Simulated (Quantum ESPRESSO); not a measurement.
## TbS: parallel and opposed starts

A self-consistent run ends on one state, which hangs on the start. Several orders of TbS are started in Quantum ESPRESSO and their energies compared.

Method: PBE with U = 3.6 eV on Tb f (atomic projectors); plane waves with SSSP 1.3 efficiency PBE potentials, no spin-orbit coupling, in Quantum ESPRESSO 7.5.

### Step 1. Starting point

The structure is cubic, space group Fm-3m (No. 225). The conventional cell has a = 5.516 Å, b = 5.516 Å, c = 5.516 Å, α = 90.00°, β = 90.00°, γ = 90.00°. Nearest to Tb lie 6 S at 2.76 Å. S has 6 Tb at 2.76 Å nearest. Farther neighbours and most contacts between anions are not listed.

The cell comes from the Crystallography Open Database.

### Step 2. Start 1: ferro +

The signs are those of the starting moments on the seeded atoms, the atoms that are given a moment.

pw.in

```
&CONTROL
  calculation = 'scf'
  prefix = 'pwscf'
  outdir = './tmp'
  pseudo_dir = './pseudo'
  disk_io = 'nowf'
/
&SYSTEM
  ibrav = 0
  nat = 2
  ntyp = 2
  ecutwfc = 50
  ecutrho = 400
  nbnd = 22
  occupations = 'smearing'
  smearing = 'fd'
  degauss = 0.00734986
  nspin = 2
  starting_magnetization(1) = 0.3158
  starting_magnetization(2) = 0
/
&ELECTRONS
  conv_thr = 4d-09
  electron_maxstep = 150
  mixing_beta = 0.3
/
ATOMIC_SPECIES
Tb    158.9254 Tb.paw.z_19.atompaw.wentzcovitch.v1.2.upf
S      32.0600 s_pbe_v1.4.uspp.F.UPF
CELL_PARAMETERS bohr
   0.0000000000    5.2118646517    5.2118646517
   5.2118646517    0.0000000000    5.2118646517
   5.2118646517    5.2118646517    0.0000000000
ATOMIC_POSITIONS crystal
Tb      0.0000000000    0.0000000000    0.0000000000
S       0.5000000000    0.5000000000    0.5000000000
K_POINTS automatic
6 6 6 0 0 0
HUBBARD {atomic}
U Tb-4f 3.6000
```

On the command line:

```bash
$ OMP_NUM_THREADS=1 mpirun -n 2 pw.x -nk 2 -in pw.in > pw.out
```

Output:

```text
Program PWSCF v.7.5 starts

     file Tb.paw.z_19.atompaw.wentzcovitch.v1.2.upf: wavefunction(s)  6S 0P 5D 0D 4F 0F renormalized
     Message from routine setup:
     using ibrav=0 with symmetry is DISCOURAGED, use correct ibrav instead

     K-points division:     npool     =       2
     Subspace diagonalization in iterative solution of the eigenvalue problem:

     G-vector sticks info
     --------------------
     sticks:   dense  smooth     PW     G-vecs:    dense   smooth      PW
     Sum        1507     745    235                38421    13539    2277

     Using Slab Decomposition

     bravais-lattice index     =            0
     lattice parameter (alat)  =       7.3707  a.u.
     unit-cell volume          =     283.1453 (a.u.)^3
     number of atoms/cell      =            2
     number of atomic types    =            2
     number of electrons       =        25.00
     number of Kohn-Sham states=           22
     kinetic-energy cutoff     =      50.0000  Ry
     charge density cutoff     =     400.0000  Ry
     scf convergence threshold =      4.0E-09
     mixing beta               =       0.3000
     number of iterations used =            8  plain     mixing
     Exchange-correlation=  SLA  PW   PBX  PBC
                           (   1   4   3   4   0   0   0)
     Hubbard projectors: atomic
     Hubbard parameters of DFT+U (Dudarev formulation) in eV:
     U(Tb-4f) =  3.6000

     Internal variables: lda_plus_u =T, lda_plus_u_kind = 0

     Internal variables: orbital_resolved =F, hub_pot_fix =F, apply_U = F

     celldm(1)=   7.370690  celldm(2)=   0.000000  celldm(3)=   0.000000
     celldm(4)=   0.000000  celldm(5)=   0.000000  celldm(6)=   0.000000

     crystal axes: (cart. coord. in units of alat)
               a(1) = (   0.000000   0.707107   0.707107 )
               a(2) = (   0.707107   0.000000   0.707107 )
               a(3) = (   0.707107   0.707107   0.000000 )

     reciprocal axes: (cart. coord. in units 2 pi/alat)
               b(1) = ( -0.707107  0.707107  0.707107 )
               b(2) = (  0.707107 -0.707107  0.707107 )
               b(3) = (  0.707107  0.707107 -0.707107 )

     PseudoPot. # 1 for Tb read from file:
     Tb.paw.z_19.atompaw.wentzcovitch.v1.2.upf
     Pseudo is Projector augmented-wave + core cor, Zval = 19.0
     Generated using ATOMPAW code
     Shape of augmentation charge: BESSEL
     Using radial grid of 1111 points,  8 beta functions with:
                l(1) =   0
                l(2) =   0
                l(3) =   1
                l(4) =   1
                l(5) =   2
                l(6) =   2
                l(7) =   3
                l(8) =   3
     Q(r) pseudized with 0 coefficients

     PseudoPot. # 2 for S  read from file:
     s_pbe_v1.4.uspp.F.UPF
     Pseudo is Ultrasoft + core correction, Zval =  6.0
     Generated by new atomic code, or converted to UPF format
     Using radial grid of  907 points,  6 beta functions with:
                l(1) =   0
                l(2) =   0
                l(3) =   1
                l(4) =   1
                l(5) =   2
                l(6) =   2
     Q(r) pseudized with  8 coefficients,  rinner =    1.300   1.300   1.300
                                                       1.300   1.300

     atomic species   valence    mass     pseudopotential
     Tb               19.00   158.92540     Tb( 1.00)
     S                 6.00    32.06000     S ( 1.00)

     Starting magnetic structure
     atomic species   magnetization
     Tb              0.316
     S               0.000

     48 Sym. Ops., with inversion, found

   Cartesian axes

     site n.     atom                  positions (alat units)
         1        Tb     tau(   1) = (   0.0000000   0.0000000   0.0000000  )
         2        S      tau(   2) = (   0.7071068   0.7071068   0.7071068  )

     number of k points=    16  Fermi-Dirac smearing, width (Ry)=  0.0073
                       cart. coord. in units 2pi/alat
        k(    1) = (   0.0000000   0.0000000   0.0000000), wk =   0.0046296
        k(    2) = (   0.1178511   0.1178511  -0.1178511), wk =   0.0370370
        k(    3) = (   0.2357023   0.2357023  -0.2357023), wk =   0.0370370
        k(    4) = (  -0.3535534  -0.3535534   0.3535534), wk =   0.0185185
        k(    5) = (   0.2357023   0.0000000  -0.0000000), wk =   0.0277778
        [... 11 further k-points ...]

     Dense  grid:    38421 G-vectors     FFT dimensions: (  48,  48,  48)

     Smooth grid:    13539 G-vectors     FFT dimensions: (  36,  36,  36)

     Generating pointlists ...
     new r_m :   0.2917 (alat units)  2.1499 (a.u.) for type    1
     new r_m :   0.2917 (alat units)  2.1499 (a.u.) for type    2

     Initial potential from superposition of free atoms

     starting charge      24.9955, renormalised to      25.0000

     STARTING HUBBARD OCCUPATIONS:

     =================== HUBBARD OCCUPATIONS ===================
     ------------------------ ATOM    1 ------------------------
     Tr[ns(  1)] (up, down, total) =   7.00000  1.00000  8.00000
     Atomic magnetic moment for atom   1 =   6.00000
     [... lines left out ...]
     Number of occupied Hubbard levels =    8.0000

     Atomic wfc used for Hubbard projectors are NOT orthogonalized

     Starting wfcs are   36 randomized atomic wfcs
     Checking if some PAW data can be deallocated...

     Self-consistent Calculation

     iteration #  1     ecut=    50.00 Ry     beta= 0.30
     Davidson diagonalization with overlap
     ethr =  1.00E-02,  avg # of iterations =  6.8

     =================== HUBBARD OCCUPATIONS ===================
     ------------------------ ATOM    1 ------------------------
     Tr[ns(  1)] (up, down, total) =   7.00948  1.63616  8.64564
     Atomic magnetic moment for atom   1 =   5.37332
     [... lines left out ...]
     Number of occupied Hubbard levels =    8.6456

     Threshold (ethr) on eigenvalues was too large:
     Diagonalizing with lowered threshold

     Davidson diagonalization with overlap
     ethr =  8.96E-04,  avg # of iterations =  1.6

     total energy              =    -752.92449651 Ry
     estimated scf accuracy    <       0.21814166 Ry

     total magnetization       =     5.63 Bohr mag/cell
     absolute magnetization    =     5.78 Bohr mag/cell

     iteration #  2     ecut=    50.00 Ry     beta= 0.30
     Davidson diagonalization with overlap
     ethr =  8.73E-04,  avg # of iterations =  2.4

     total energy              =    -752.95191876 Ry
     estimated scf accuracy    <       0.63675181 Ry

     total magnetization       =     6.87 Bohr mag/cell
     absolute magnetization    =     6.96 Bohr mag/cell

     iteration #  3     ecut=    50.00 Ry     beta= 0.30
     Davidson diagonalization with overlap
     ethr =  8.73E-04,  avg # of iterations =  1.1

     total energy              =    -753.04815122 Ry
     estimated scf accuracy    <       0.08766487 Ry

     total magnetization       =     5.97 Bohr mag/cell
     absolute magnetization    =     6.08 Bohr mag/cell

     [... further iterations left out ...]

     iteration # 10     ecut=    50.00 Ry     beta= 0.30
     Davidson diagonalization with overlap
     ethr =  2.11E-08,  avg # of iterations =  2.3

     total energy              =    -753.09097789 Ry
     estimated scf accuracy    <       0.00000009 Ry

     total magnetization       =     5.79 Bohr mag/cell
     absolute magnetization    =     5.87 Bohr mag/cell

     iteration # 11     ecut=    50.00 Ry     beta= 0.30
     Davidson diagonalization with overlap
     ethr =  3.73E-10,  avg # of iterations =  5.8

     total energy              =    -753.09097813 Ry
     estimated scf accuracy    <       0.00000003 Ry

     total magnetization       =     5.78 Bohr mag/cell
     absolute magnetization    =     5.87 Bohr mag/cell

     iteration # 12     ecut=    50.00 Ry     beta= 0.30
     Davidson diagonalization with overlap
     ethr =  1.15E-10,  avg # of iterations =  3.1

     total energy              =    -753.09097815 Ry
     estimated scf accuracy    <       0.00000002 Ry

     total magnetization       =     5.78 Bohr mag/cell
     absolute magnetization    =     5.87 Bohr mag/cell

     iteration # 13     ecut=    50.00 Ry     beta= 0.30
     Davidson diagonalization with overlap
     ethr =  6.04E-11,  avg # of iterations =  2.2

     Magnetic moment per site  (integrated on atomic sphere of radius R)
     atom   1 (R=0.292)  charge= 16.2424  magn=  5.7839
     atom   2 (R=0.292)  charge=  5.1612  magn= -0.0239

     End of self-consistent calculation

     =================== HUBBARD OCCUPATIONS ===================
     ------------------------ ATOM    1 ------------------------
     Tr[ns(  1)] (up, down, total) =   7.01054  1.25755  8.26809
     Atomic magnetic moment for atom   1 =   5.75298
     [... lines left out ...]
     Number of occupied Hubbard levels =    8.2681

     [... lines left out ...]
     the Fermi energy is    14.2021 ev

!    total energy              =    -753.09097817 Ry
     estimated scf accuracy    <          4.9E-10 Ry
     smearing contrib. (-TS)   =      -0.01258164 Ry
     internal energy E=F+TS    =    -753.07839653 Ry

     The total energy is F=E-TS. E is the sum of the following terms:
     one-electron contribution =    -125.95928263 Ry
     hartree contribution      =      79.45278891 Ry
     xc contribution           =     -34.48049064 Ry
     ewald contribution        =    -198.45578113 Ry
     Hubbard energy            =       0.09793745 Ry
     one-center paw contrib.   =    -473.73356849 Ry

     total magnetization       =     5.78 Bohr mag/cell
     absolute magnetization    =     5.87 Bohr mag/cell

     convergence has been achieved in  13 iterations

=------------------------------------------------------------------------------=
   JOB DONE.
=------------------------------------------------------------------------------=
```

The job ended after 35 s (2 MPI ranks of Arm Neoverse V2, shared host; peak memory 0.53 GiB; 71 s of CPU time).

Spin moment in the atom's sphere by atom:

```
atom  spin moment in the atom's sphere (μB)
 Tb1                                   5.78
  S2                                  -0.02
```

Read from the output:

- smearing term TS: 0.1712 eV
- magnetization: 5.784 μB
- absolute magnetization: 5.868 μB
- final state: ferromagnetic

Spin density in the ac plane of the conventional cell at fractional y = 0.000, with atoms of Tb and S within 0.2 Å of it.

Values in e/Å³, 14 rows by 15 columns, each cell a mean:
```
6.4 2.8 0.3 0.0 0.0 0.0 0.0 0.0 0.0 0.0 0.0 0.0 0.1 1.3 5.1
1.4 0.6 0.1 0.0 0.0 0.0 0.0 0.0 0.0 0.0 0.0 0.0 0.0 0.3 1.1
0.0 0.0 0.0 0.0 0.0 0.0 0.0 0.0 0.0 0.0 0.0 0.0 0.0 0.0 0.0
0.0 0.0 0.0 0.0 0.0 0.0 0.0 0.0 0.0 0.0 0.0 0.0 0.0 0.0 0.0
0.0 0.0 0.0 0.0 0.0 0.0 0.1 0.2 0.2 0.0 0.0 0.0 0.0 0.0 0.0
0.0 0.0 0.0 0.0 0.0 0.2 1.5 3.2 2.4 0.6 0.0 0.0 0.0 0.0 0.0
0.0 0.0 0.0 0.0 0.0 0.5 3.9 8.3 6.2 1.5 0.1 0.0 0.0 0.0 0.0
0.0 0.0 0.0 0.0 0.0 0.4 3.1 6.5 4.9 1.2 0.0 0.0 0.0 0.0 0.0
0.0 0.0 0.0 0.0 0.0 0.1 0.7 1.4 1.1 0.2 0.0 0.0 0.0 0.0 0.0
0.0 0.0 0.0 0.0 0.0 0.0 0.0 0.0 0.0 0.0 0.0 0.0 0.0 0.0 0.0
0.0 0.0 0.0 0.0 0.0 0.0 0.0 0.0 0.0 0.0 0.0 0.0 0.0 0.0 0.0
0.2 0.1 0.0 0.0 0.0 0.0 0.0 0.0 0.0 0.0 0.0 0.0 0.0 0.1 0.2
3.2 1.4 0.2 0.0 0.0 0.0 0.0 0.0 0.0 0.0 0.0 0.0 0.0 0.6 2.6
8.1 3.6 0.4 0.0 0.0 0.0 0.0 0.0 0.0 0.0 0.0 0.0 0.1 1.6 6.5
```
Columns run along a (5.5 Å), rows up along c (5.5 Å), edges of the conventional cell, whose origin can differ from the input's. Atoms in or near the plane, at fractional coordinates: Tb at (0.00, 0.00), Tb at (0.50, 0.50), S at (0.50, 0.00), S at (0.00, 0.50).

Valence density in the ac plane of the conventional cell at fractional y = 0.000, with atoms of Tb and S within 0.2 Å of it. It is the smooth field of the valence electrons, not physical close to the nuclei.

Ten steps, logarithmic in the rise over the least value, from '_' (0 e/Å³) to '@' (14 e/Å³), each cell a mean:
```
@@%%++::::--==----==::..--##@@
##++--....::======--::__::==**
--::..____..::::::..______..--
::..________..::....______....
----..____..--++==::____..::--
====--....==##%%%%++::..::--==
====--::::++%%@@@@##--..--==--
--==--::::++%%@@@@**--..--==--
==--::....--++##**==....::--==
::::..____..::----..______..::
::..________..::....______....
==--..____::------::..__..::==
%%##==....--======--::..::++%%
@@%%++::::--====--==--..==##@@
```
Columns run along a (5.5 Å), rows up along c (5.5 Å), edges of the conventional cell, whose origin can differ from the input's. Atoms in or near the plane, at fractional coordinates: Tb at (0.00, 0.00), Tb at (0.50, 0.50), S at (0.50, 0.00), S at (0.00, 0.50).

(Part 1 of 2 ends here.)

[Logs and program files are shortened in this print: banners, set-up blocks, solver, clock and traceback lines can be left out without a mark of their own.]

[Logs are printed without paths, hosts, clocks, repeated set-up lines and the standing remarks that a program may print on its own settings, such as how far it seeks lower states.]

[Hosts, paths, dates, database ids (printed as entryN), source tags and the programs' standing remarks are cut or masked in the printed files.]

[Where a cell is said to come from a database of computed structures, the database is the Materials Project.]
